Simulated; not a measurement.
# Bilayer ZrHCl: surface electronic structure, part 4 of 4

How far below the vacuum do the levels of bilayer ZrHCl lie, and where along the normal do they sit?

DFT, r2SCAN, plane-wave PAW, default files, scalar-relativistic (the session's first sound run).

So far, work function, upper face (eV): step 3 (relaxation) 3.94.

## Step 4: Layer-resolved bands, DOS and potential (continued)

Regions along c: top from 21.6 to 27.8 Å, middle from 13.5 to 18.0 Å.

States with weight above 0.08 nearest the zero at K of the zone, within the window kept, -8.0 to 2.4 eV (levels that the program groups as degenerate share a row):

```csv
E (eV),"weight, total","weight, top","weight, middle"
-1.99,1.00,0.11,0.01
-1.98,1.00,0.11,0.01
0.08,1.00,0.20,0.04
0.10,1.00,0.23,0.03
0.64,1.00,0.20,0.10
0.75,1.00,0.20,0.08
2.18,1.00,0.19,0.12
2.23,2.00,0.39,0.13
2.25,2.00,0.37,0.14
2.38,1.00,0.18,0.10
```

States with weight above 0.08 nearest the zero at Γ of the zone, within the window kept, -8.0 to 2.4 eV (levels that the program groups as degenerate share a row):

```
E (eV)  weight, total  weight, top  weight, middle
 -4.63           2.00         0.33            1.11
 -4.34           1.00         0.13            0.28
 -1.28           1.00         0.19            0.08
 -1.15           1.00         0.18            0.11
  0.32           2.00         0.37            0.07
  0.33           2.00         0.41            0.06
  0.54           2.00         0.44            0.10
  0.56           2.00         0.40            0.11
  2.36           2.00         0.37            0.16
  2.36           2.00         0.36            0.17
```

States with weight above 0.08 nearest the zero at M of the zone, within the window kept, -8.0 to 2.4 eV (levels that the program groups as degenerate share a row):

```csv
E (eV),"weight, total","weight, top","weight, middle"
-5.29,1.00,0.45,0.07
-5.29,1.00,0.48,0.02
-5.24,1.00,0.04,0.78
-2.00,1.00,0.15,0.06
-1.96,1.00,0.16,0.06
-1.13,1.00,0.21,0.07
-1.08,1.00,0.20,0.07
1.33,1.00,0.13,0.06
1.36,1.00,0.14,0.05
2.39,1.00,0.12,0.21
```

The largest force component on a free atom is 0.040 eV/Å, a little over the usual target of 0.03 eV/Å. At the Fermi level the DOS is 2.89 states/eV a cell, and on the broadened curves Zr 4d holds 89 % of the total there.

## Step 5: With spin–orbit coupling

This step: DFT, r2SCAN, plane-wave PAW, default files, with spin-orbit coupling.

Spin–orbit coupling splits and shifts levels of heavy atoms, so the bands are solved again with spinors.

The input, input.yaml:

```yaml
crystal:
  lattice:
    - [3.3252444008, 3.0e-10, 0.0]
    - [-1.6626222007, 2.8797461248, 0.0]
    - [0.0, 0.0, 31.5110890934]
  atoms:
    - { symbol: Cl, position: [0.6666666667, 0.3333333333, 0.7546614336] }
    - { symbol: Zr, position: [0.3333333333, 0.6666666667, 0.698581805] }
    - { symbol: H, position: [0.6666666667, 0.3333333333, 0.6693345811] }
    - { symbol: H, position: [0.3333333333, 0.6666666667, 0.6337021185] }
    - { symbol: Zr, position: [0.6666666667, 0.3333333333, 0.6044117061] }
    - { symbol: Cl, position: [0.3333333333, 0.6666666667, 0.5484566576] }
    - { symbol: Cl, position: [0.6666666667, 0.3333333333, 0.4515433424] }
    - { symbol: Zr, position: [0.3333333333, 0.6666666667, 0.3955882939] }
    - { symbol: H, position: [0.6666666667, 0.3333333333, 0.3662978815] }
    - { symbol: H, position: [0.3333333333, 0.6666666667, 0.3306654189] }
    - { symbol: Zr, position: [0.6666666667, 0.3333333333, 0.301418195] }
    - { symbol: Cl, position: [0.3333333333, 0.6666666667, 0.2453385664] }
kpoints:
  mp_grid: { grid: [12, 12, 1] }
  band_path:
    path:
      - [0.3333333333333, 0.3333333333333, 0.0]
      - [0.0, 0.0, 0.0]
      - [0.5, 0.0, 0.0]
      - [0.3333333333333, 0.3333333333333, 0.0]
    npoints: 20
scf:
  occupations: { method: fermi_dirac, width: 0.05 }
  n_extra_bands: 22
hamiltonian:
  xc: r2scan
  pseudopotentials: { kind: paw_fr }
output:
  forces: true
  write_potential: true
  volumetric_format: []
  fatbands: true
magnetization:
  noncollinear: true
  spin_orbit: true
```

Run with:

```
$ dft run input.yaml --threads 4 --pin off --max-ram 12288MiB --backend cpu --events-out ev --progress --plain --runs-dir out
```

Numbers of over 12 decimals in the logs are rounded to 6 here.

Log:

```text
[...]
non-collinear run that drives no moment, with spin-orbit: no starting moment large enough to seed its density (crystal.atoms[].spin), no starting occupations that ask for one, no magnetisation constraint and no magnetic field, so the semilocal B_xc is pinned to zero
Crystal: 12 atoms, lattice volume = 301.746 Å³
Basis set: ecut = 500 eV, 7591 PW (Γ), exchange–correlation on 100×100×960 points (64 copies of the dense FFT grid, shifted against one another)
Bands: 102, of which v1, the nominal top of the filled ones, is band 80 counted from 1 (79 counted from 0)
Symmetry: 12 space group operations + 12 with time reversal
[...]
k-points: 19 of 144
Projection manifold: j_resolved (fully-relativistic pseudo-atomic orbitals)
[...]
SCF iter   1: F=—  HF=-21172.825817 eV  |F-HF|=—  |Δ(HF+E_count)|=         —  Δρ=4.00e-2  dr2=1.05e1  dr2_τ=3.56e-2  dr2_m=0.00e0 (ungated)  ethr=3.10e-3  |M|=0.00e0 ∫|m|=0.00e0 μB  |m|>n=0.0e0 m-floor=0.0e0 τ_xc=0.0e0  β_m=0.30  ⟨swp⟩=7.6  Hψ=4800  notcnv=0  defer=28
[...]
SCF iter  12: F=-21171.098447 eV  HF=-21171.098447 eV  |F-HF|=4.68e-9  |Δ(HF+E_count)|=   3.01e-7  Δρ=4.32e-6  dr2=6.61e-8  dr2_τ=1.32e-9  dr2_m=0.00e0 (ungated)  ethr=1.25e-10  |M|=0.00e0 ∫|m|=0.00e0 μB  |m|>n=0.0e0 m-floor=0.0e0 τ_xc=0.0e0  ⟨swp⟩=21.5  Hψ=8803  notcnv=0
SCF 1 converged in 12 iterations: F = -21171.098447 eV  dr2 = 6.61e-8
[...]
SCF converged after 12 iterations
Magnetization: |M| = 0.0000 μB,  M = (+0.0000, +0.0000, +0.0000) μB
Absolute magnetization: 0.0000 μB (∫|m|)
  site 0: m = (+0.0000, +0.0000, +0.0000) μB, |m| = 0.0000 μB  (R = 1.08 Å)
  site 1: m = (+0.0000, +0.0000, +0.0000) μB, |m| = 0.0000 μB  (R = 0.84 Å)
  site 2: m = (+0.0000, +0.0000, +0.0000) μB, |m| = 0.0000 μB  (R = 0.84 Å)
  site 3: m = (+0.0000, +0.0000, +0.0000) μB, |m| = 0.0000 μB  (R = 0.84 Å)
  site 4: m = (+0.0000, +0.0000, +0.0000) μB, |m| = 0.0000 μB  (R = 0.84 Å)
  site 5: m = (+0.0000, +0.0000, +0.0000) μB, |m| = 0.0000 μB  (R = 1.08 Å)
  site 6: m = (+0.0000, +0.0000, +0.0000) μB, |m| = 0.0000 μB  (R = 1.08 Å)
  site 7: m = (+0.0000, +0.0000, +0.0000) μB, |m| = 0.0000 μB  (R = 0.84 Å)
  site 8: m = (+0.0000, +0.0000, +0.0000) μB, |m| = 0.0000 μB  (R = 0.84 Å)
  site 9: m = (+0.0000, +0.0000, +0.0000) μB, |m| = 0.0000 μB  (R = 0.84 Å)
  site 10: m = (+0.0000, +0.0000, +0.0000) μB, |m| = 0.0000 μB  (R = 0.84 Å)
  site 11: m = (+0.0000, +0.0000, +0.0000) μB, |m| = 0.0000 μB  (R = 1.08 Å)
Free energy (F): -21171.098447 eV
[...]
Internal energy: -21171.074013 eV  (E = F + TS)
E sigma→0 (E₀):  -21171.086230 eV
Entropy (-TS):   -0.024434 eV (-2.036 meV/atom)
Fermi energy:    4.996277 eV
[...]
--- Forces (eV/Å), atoms counted from 1 ---
  atom   1  Cl     0.00000000    -0.00000000     0.04014006
  atom   2  Zr    -0.00000000    -0.00000000     0.03074808
  atom   3  H      0.00000000    -0.00000000    -0.00078382
  atom   4  H      0.00000000     0.00000000     0.00076502
  atom   5  Zr    -0.00000000     0.00000000     0.01282841
  atom   6  Cl    -0.00000000     0.00000000     0.00606009
  atom   7  Cl     0.00000000    -0.00000000    -0.00606009
  atom   8  Zr    -0.00000000    -0.00000000    -0.01282841
  atom   9  H     -0.00000000    -0.00000000    -0.00076502
  atom  10  H     -0.00000000     0.00000000     0.00078382
  atom  11  Zr     0.00000000     0.00000000    -0.03074808
  atom  12  Cl    -0.00000000     0.00000000    -0.04014006
  max |Σ_I F_I| component: 1.91e-17 eV/Å
--- Band table (eV; the first three rows and the last of 19) ---
  k-point 0: bands = [... 76 lower, 5.2873, 5.2873, 5.2959, 5.2959, 5.3514, 5.3514, 5.3593, 5.3593, ... 18 higher]
  k-point 1: bands = [... 76 lower, 4.9576, 4.9576, 4.9699, 4.9699, 5.3541, 5.3541, 5.3635, 5.3635, ... 18 higher]
  k-point 2: bands = [... 76 lower, 4.3187, 4.3187, 4.3494, 4.3494, 5.2192, 5.2192, 5.2969, 5.2969, ... 18 higher]
  k-point 18: bands = [... 76 lower, 5.0765, 5.0765, 5.0909, 5.0909, 5.6380, 5.6380, 5.7436, 5.7436, ... 18 higher]
```

It took 4 min on 4 threads of Intel Xeon Platinum 8488C (Sapphire Rapids), shared host; peak memory 4 GiB; 16 min of CPU time.

Numbers from this step:

* free energy: -21171.0984 eV
* energy at zero smearing: -21171.0862 eV
* smearing term TS: 0.02443 eV

The electronic bands at the labelled points (eV, zero at the Fermi level; # counts the bands kept):

```
  point     #5     #6     #7     #8    #9   #10   #11   #12
      K   0.08   0.08   0.10   0.10  0.64  0.64  0.75  0.75
halfway  -0.88  -0.88  -0.86  -0.86  0.09  0.09  0.15  0.15
      Γ   0.29   0.29   0.30   0.30  0.35  0.35  0.36  0.36
halfway  -1.09  -1.09  -1.05  -1.05  0.57  0.57  0.67  0.67
      M  -1.13  -1.13  -1.08  -1.08  1.33  1.33  1.36  1.36
halfway  -0.60  -0.60  -0.57  -0.57  0.72  0.72  0.81  0.81
      K   0.08   0.08   0.10   0.10  0.64  0.64  0.75  0.75
```

Side by side:

```
                      quantity  this run  base run  difference
work function, upper face (eV)    3.9437    3.9444     -7.0e-4
work function, lower face (eV)    3.9437    3.9444     -7.0e-4
```

Of the bands kept, 8 cross the Fermi level on this path (spinor bands, one electron each).

## Step 6: A slab without images along the normal

This step: DFT, r2SCAN, plane-wave PAW, default files, scalar-relativistic.

Cutting the Coulomb interaction along the normal removes the images by another route.

input.yaml, as its differences from that of step 5:

```diff
@@ -18,17 +18,11 @@
     - { symbol: Cl, position: [0.3333333333, 0.6666666667, 0.2453385664] }
+  periodic: [true, true, false]
 kpoints:
   mp_grid: { grid: [12, 12, 1] }
-  band_path:
-    path:
-      - [0.3333333333333, 0.3333333333333, 0.0]
-      - [0.0, 0.0, 0.0]
-      - [0.5, 0.0, 0.0]
-      - [0.3333333333333, 0.3333333333333, 0.0]
-    npoints: 20
 scf:
   occupations: { method: fermi_dirac, width: 0.05 }
-  n_extra_bands: 22
+  n_extra_bands: 11
 hamiltonian:
   xc: r2scan
-  pseudopotentials: { kind: paw_fr }
+  pseudopotentials: { kind: paw }
 output:
@@ -37,5 +31,6 @@
   volumetric_format: []
-  fatbands: true
-magnetization:
-  noncollinear: true
-  spin_orbit: true
+  dos:
+    projected: true
+    de: 0.05
+    e_range: [-30, 12]
+    method: { smearing: { sigma: 0.15, scheme: gaussian } }
```

Log:

```text
Warning: crystal.periodic: the lattice vector that does not repeat stood 0.000° off the slab's normal, 31.511 Å along it as the deck builds it. The run solves the slab on a vector along the normal, 55.899 Å long, with every atom where it was (on the deck's vector they left 15.46 Å outside them, and the widest stretch free of ions among them is 3.05 Å). A fractional position that the run reports is one of the run's ce [...]
crystal.periodic: the lattice vector that does not repeat stood 0.000° off the slab's normal, 31.511 Å along it as the deck builds it. The run solves the slab on a vector along the normal, 55.899 Å long, with every atom where it was (on the deck's vector they left 15.46 Å outside them, and the widest stretch free of ions among them is 3.05 Å). A fractional position that the run reports is one of the run's cell, which [...]
[...]
Crystal: 12 atoms, lattice volume = 535.277 Å³
Basis set: ecut = 500 eV, 13427 PW (Γ), exchange–correlation on 100×100×1728 points (64 copies of the dense FFT grid, shifted against one another)
Bands: 51, of which v1, the nominal top of the filled ones, is band 40 counted from 1 (39 counted from 0)
Symmetry: 12 space group operations
[...]
k-points: 19 of 144
[...]
SCF iter   1: F=—  HF=-21192.341600 eV  |F-HF|=—  |Δ(HF+E_count)|=         —  Δρ=4.75e-3  dr2=1.85e-1  dr2_τ=8.84e-2  ethr=1.77e-3  ⟨swp⟩=10.5  Hψ=5759  notcnv=0  defer=14
[...]
SCF iter   8: F=-21192.613285 eV  HF=-21192.613285 eV  |F-HF|=8.31e-9  |Δ(HF+E_count)|=   1.80e-7  Δρ=2.48e-6  dr2=4.22e-8  dr2_τ=5.00e-9  ethr=1.25e-10  ⟨swp⟩=27.7  Hψ=11881  notcnv=0
SCF 1 converged in 8 iterations: F = -21192.613285 eV  dr2 = 4.22e-8
[...]
SCF converged after 8 iterations
Free energy (F): -21192.613285 eV
[...]
Internal energy: -21192.588816 eV  (E = F + TS)
E sigma→0 (E₀):  -21192.601050 eV
Entropy (-TS):   -0.024469 eV (-2.039 meV/atom)
Fermi energy:    -3.944390 eV
[...]
--- Forces (eV/Å), atoms counted from 1 ---
  atom   1  Cl     0.00000000     0.00000000     0.03972141
  atom   2  Zr     0.00000000     0.00000000     0.03278895
  atom   3  H      0.00000000     0.00000000    -0.00139099
  atom   4  H     -0.00000000    -0.00000000     0.00133009
  atom   5  Zr    -0.00000000    -0.00000000     0.01071524
  atom   6  Cl    -0.00000000    -0.00000000     0.00650527
  atom   7  Cl     0.00000000     0.00000000    -0.00650527
  atom   8  Zr     0.00000000     0.00000000    -0.01071524
  atom   9  H      0.00000000     0.00000000    -0.00133009
  atom  10  H     -0.00000000    -0.00000000     0.00139099
  atom  11  Zr    -0.00000000     0.00000000    -0.03278895
  atom  12  Cl    -0.00000000    -0.00000000    -0.03972141
  max |Σ_I F_I| component: 3.32e-17 eV/Å
--- Band table (eV; the first three rows and the last of 19) ---
  k-point 0: bands = [... 36 lower, -5.2201, -5.0927, -3.6228, -3.6228, -3.6145, -3.6145, -3.4039, -3.4039, ... 7 higher]
  k-point 1: bands = [... 36 lower, -5.1711, -5.0738, -3.9826, -3.9703, -3.5635, -3.5577, -3.5515, -3.5505, ... 7 higher]
  k-point 2: bands = [... 36 lower, -5.1529, -5.1389, -4.6226, -4.5919, -3.7199, -3.6416, -3.3283, -3.3252, ... 7 higher]
  k-point 18: bands = [... 36 lower, -5.9324, -5.9266, -3.8638, -3.8494, -3.3040, -3.1985, -1.7631, -1.7126, ... 7 higher]
  the weakly bound empty levels are not read free of the cell's end (no_gap_told)
```

Run time: 18 s. Hardware: 4 threads; peak memory 2.4 GiB.

This step gave:

```yaml
free_energy: -21192.6133 eV
energy_at_zero_smearing: -21192.6011 eV
smearing_term_ts: 0.02447 eV
fermi_energy: -3.944 eV
```

Simulated valence spectra by photon energy, shown to 13 eV, since a deeper line would dwarf them at some energies; the 100 % can be that line's tail at the edge; this run's widths, added to any smearing of the DOS itself: Gaussian 0.6 eV, Lorentzian 0.1 eV plus 0.05 an eV of depth. The intensity by binding energy, zero at the Fermi level; values in % of the maximum within 13 eV:

| binding energy (eV) | 21.2 eV | 60 eV | 400 eV | 1486.7 eV | 5950 eV |
| --- | --- | --- | --- | --- | --- |
| -1.0 | 1.20 | 0.746 | 1.15 | 1.60 | 2.62 |
| -0.5 | 3.40 | 1.43 | 2.79 | 3.51 | 4.28 |
| 0.0 | 18.5 | 5.83 | 13.9 | 16.5 | 15.2 |
| 0.5 | 42.6 | 12.9 | 31.7 | 37.3 | 33.8 |
| 1.0 | 65.9 | 20.2 | 49.1 | 57.7 | 53.2 |
| 1.5 | 53.9 | 17.3 | 40.7 | 48.3 | 48.4 |
| 2.0 | 46.3 | 15.7 | 35.4 | 42.2 | 43.6 |
| 2.5 | 11.9 | 5.12 | 9.62 | 11.5 | 12.8 |
| 3.0 | 4.34 | 3.22 | 4.09 | 4.82 | 6.27 |
| 3.5 | 4.98 | 4.55 | 4.98 | 5.57 | 7.05 |
| 4.0 | 10.5 | 10.2 | 10.5 | 11.0 | 12.2 |
| 4.5 | 35.3 | 35.4 | 35.4 | 35.4 | 35.1 |
| 5.0 | 78.6 | 79.9 | 79.5 | 78.8 | 76.6 |
| 5.5 | 99.8 | 99.8 | 99.8 | 99.8 | 99.5 |
| 6.0 | 86.2 | 86.5 | 86.7 | 87.6 | 91.3 |
| 6.5 | 77.8 | 78.0 | 77.4 | 78.7 | 84.7 |
| 7.0 | 72.7 | 71.7 | 71.5 | 73.0 | 79.3 |
| 7.5 | 52.4 | 49.5 | 51.1 | 53.4 | 63.0 |
| 8.0 | 31.8 | 28.0 | 28.7 | 31.9 | 45.6 |
| 8.5 | 15.9 | 14.3 | 13.7 | 16.7 | 30.2 |
| 9.0 | 7.51 | 7.45 | 6.70 | 8.92 | 19.1 |
| 9.5 | 3.73 | 3.96 | 3.74 | 5.25 | 11.3 |
| 10.0 | 2.15 | 2.46 | 2.50 | 3.74 | 8.14 |
| 10.5 | 1.48 | 1.87 | 1.97 | 3.20 | 7.36 |
| 11.0 | 1.12 | 1.57 | 1.70 | 2.99 | 7.29 |
| 11.5 | - | 1.41 | 1.56 | 2.94 | 7.54 |
| 12.0 | - | 1.33 | 1.49 | 3.00 | 8.01 |
| 12.5 | - | 1.31 | 1.48 | 3.15 | 8.70 |

The planar mean, electrostatic potential oscillates, so the rows of the table below give means over windows of 2.46 Å about each position, cut where the curve ends. Its maxima inside the range that stand out by 2 % of the span (Å: eV): 8.5: -4.88, 11.0: 0.102, 13.5: -4.89, 15.8: 3.47, 18.1: -5.01, 20.6: 0.0798, 23.0: -4.87. Its minima: 7.8: -9.35, 9.4: -17.5, 12.4: -17.5, 14.2: -9.32, 17.3: -9.38, 19.0: -17.6, 22.0: -17.6, 23.7: -9.31.

From the Fermi level. The planar mean, electrostatic potential by z; means over each step:

```
z (Å)  planar mean, electrostatic potential (eV)
 1.23                                       3.94
 3.69                                       3.94
 6.15                                       2.36
 8.61                                      -10.4
11.07                                      -6.46
13.53                                      -9.65
15.99                                     0.0329
18.45                                      -10.9
20.91                                      -7.11
23.37                                      -7.72
25.83                                       3.60
28.29                                       3.94
30.75                                       3.94
33.21                                       3.94
35.67                                       3.94
38.13                                       3.94
40.59                                       3.94
43.05                                       3.94
45.51                                       3.94
47.97                                       3.94
50.43                                       3.94
52.89                                       3.94
55.35                                       3.94
```

Spectra as before, but with a recipe of its own (widths, and in some runs the light), which changes peak heights and what is resolved: Gaussian 0.6 eV, Lorentzian 0.1 eV plus 0.05 times the binding energy, unpolarised light, analyser at 54.7°, emission 0° from the normal, Fermi edge at 300 K; some photon energies differ too.

The work function move by 0.00 eV at most against the base run, and the converged energy is the same to the last digits.

## Step 7: Summary of results

| Quantity | Value |
| --- | --- |
| work function | 3.94 eV |

**Reading.** The Fermi level of bilayer ZrHCl lies 3.94 eV below the vacuum. At 21.2 eV the valence spectrum has its highest listed peaks within 10.8 eV at 1.0 eV (Zr 4d), 1.9 eV (Zr 4d), 5.5 eV (Cl 3p) and 6.6 eV (Cl 3p). At 1486.7 eV the valence spectrum has its highest listed peaks within 13 eV at 1.0 eV (Zr 4d), 1.9 eV (Zr 4d) and 5.5 eV (Cl 3p), and the deeper Zr 4p line at 28.8 eV is higher still (without the spin–orbit splitting that a measurement shows). The shell named is the one with most of the intensity, cross sections included, not always the one with most states there. With spin-orbit coupling on, the work function stays within 0.02 eV. With Coulomb interaction cut along the normal, the work function stays within 0.02 eV. The structure comes from a computed Materials Project entry, not from a measurement.

[Logs are printed without paths, hosts, clocks, repeated set-up lines and the standing remarks that a program may print on its own settings, such as how far it seeks lower states.]

[Hosts, paths, dates, database ids (printed as entryN), source tags and the programs' standing remarks are cut or masked in the printed files.]

[Maps of the electrostatic potential energy from the program leave out the sawtooth potential of an applied field or a dipole correction, so their vacuum need not be flat; work functions include it.]
